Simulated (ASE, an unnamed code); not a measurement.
# Settings and their price: YB4Mo with scattered vacancies (1533 atoms)

The cell holds 1533 atoms: 256 Y, 1021 B and 256 Mo. Cell: a = 24.064 Å, b = 23.300 Å, c = 28.784 Å, α = 90.0°, β = 90.0°, γ = 90.0°. It derives from YB4Mo (Pbam, COD entry), repeated 4×2×8. Pbam (COD entry) YB4Mo (cell 6.016, 11.65, 3.598, 90, 90, 90), 4 x 2 x 8 conventional cells, 3 B removed at random; not relaxed, displaced by a Gaussian of 0.02 Å.

Geometry: as built.

Reference run: Kohn-Sham DFT, PBE, PAW (set soft_2), plane waves (unnamed code), cutoff 420 eV, Γ point, gaussian smearing of 0.05 eV.

| Item | Value |
| --- | --- |
| r.m.s. force component | 1.325 eV/Å |
| pressure | 8.332 GPa |
| spacing of highest filled and lowest empty level | 0.0331 eV |
| SCF cycles | 12 |
| time | 12 min on 1 × NVIDIA GB200 with 32 threads of Arm Neoverse V2, shared host |

**Question.** The same geometry is run again with each of these changes. How far do the results move, and how long does each run take?
- support functions medium
- support functions low
- support functions high
- support functions medium, spacing 0.444 Å (grid laid 0.431 Å)
- support functions medium, spacing 0.37 Å (grid laid 0.334 Å)
- support functions medium, spacing 0.321 Å (grid laid 0.320 Å)
- support functions medium, spacing 0.284 Å (grid laid 0.267 Å)
- support functions medium, spacing 0.222 Å (grid laid 0.216 Å)
- support functions medium, spacing 0.197 Å (grid laid 0.194 Å)

Differences are against the plane-wave reference (Kohn-Sham DFT, PBE, PAW (set soft_2), plane waves), whose r.m.s. force component is 1.32 eV/Å. Energies are set beside the reference only for runs with its functional, potentials and electron count. Times are for 1 × NVIDIA GB200 with 32 threads of Arm Neoverse V2, shared host. The reference's time includes the DOS, the stress and grids, which some other runs skip.

| run | Δ force, r.m.s. (meV/Å) | share of r.m.s. force (%) | Δ energy (meV/atom) | cycles | time | host memory (GiB) | planned on the GPU (GiB) |
| --- | --- | --- | --- | --- | --- | --- | --- |
| reference | - | - | - | 12 | 12 min | 27 | 39 |
| support functions medium | 1.03 | 0.078 | -1.49 | 14 | 54 s | 4.3 | 31 |
| support functions low | 1.05 | 0.0791 | -1.49 | 12 | 48 s | 4.2 | 31 |
| support functions high | 0.7 | 0.0529 | -1.34 | 19 | 85 s | 5.2 | 59 |
| support functions medium, spacing 0.444 Å (grid laid 0.431 Å) | 208 | 15.7 | -6.13 | 16 | 63 s | 3.6 | 32 |
| support functions medium, spacing 0.37 Å (grid laid 0.334 Å) | 36.3 | 2.74 | -14.7 | 14 | 58 s | 4.5 | 29 |
| support functions medium, spacing 0.321 Å (grid laid 0.320 Å) | 17.7 | 1.34 | -3.68 | 9 | 38 s | 4.4 | 31 |
| support functions medium, spacing 0.284 Å (grid laid 0.267 Å) | 2.34 | 0.176 | -2.00 | 9 | 35 s | 4.3 | 30 |
| support functions medium, spacing 0.222 Å (grid laid 0.216 Å) | 0.714 | 0.0539 | -1.35 | 9 | 38 s | 4.1 | 34 |
| support functions medium, spacing 0.197 Å (grid laid 0.194 Å) | 0.736 | 0.0556 | -1.33 | 9 | 35 s | 4.0 | 37 |

Among numerical settings the force difference runs from 0.7 meV/Å (support functions high) to 208 meV/Å (support functions medium, spacing 0.444 Å (grid laid 0.431 Å)). Differences between support functions and plane waves include what basis error the plane-wave run still has. As the typed spacing goes from 0.197 to 0.444 Å, the force difference goes from 0.74 to 208 meV/Å (not steadily; the least is 0.71 at 0.222 Å), while the time lies between 35 s and 63 s. The main run has no spin polarisation, so any moments at edges, vacancies or dangling bonds can't form in it. The electron count is odd and the run has no spin polarisation, so levels at the top are partly filled by construction.

[Hosts, paths, dates, database ids (printed as entryN), source tags and the programs' standing remarks are cut or masked in the printed files.]
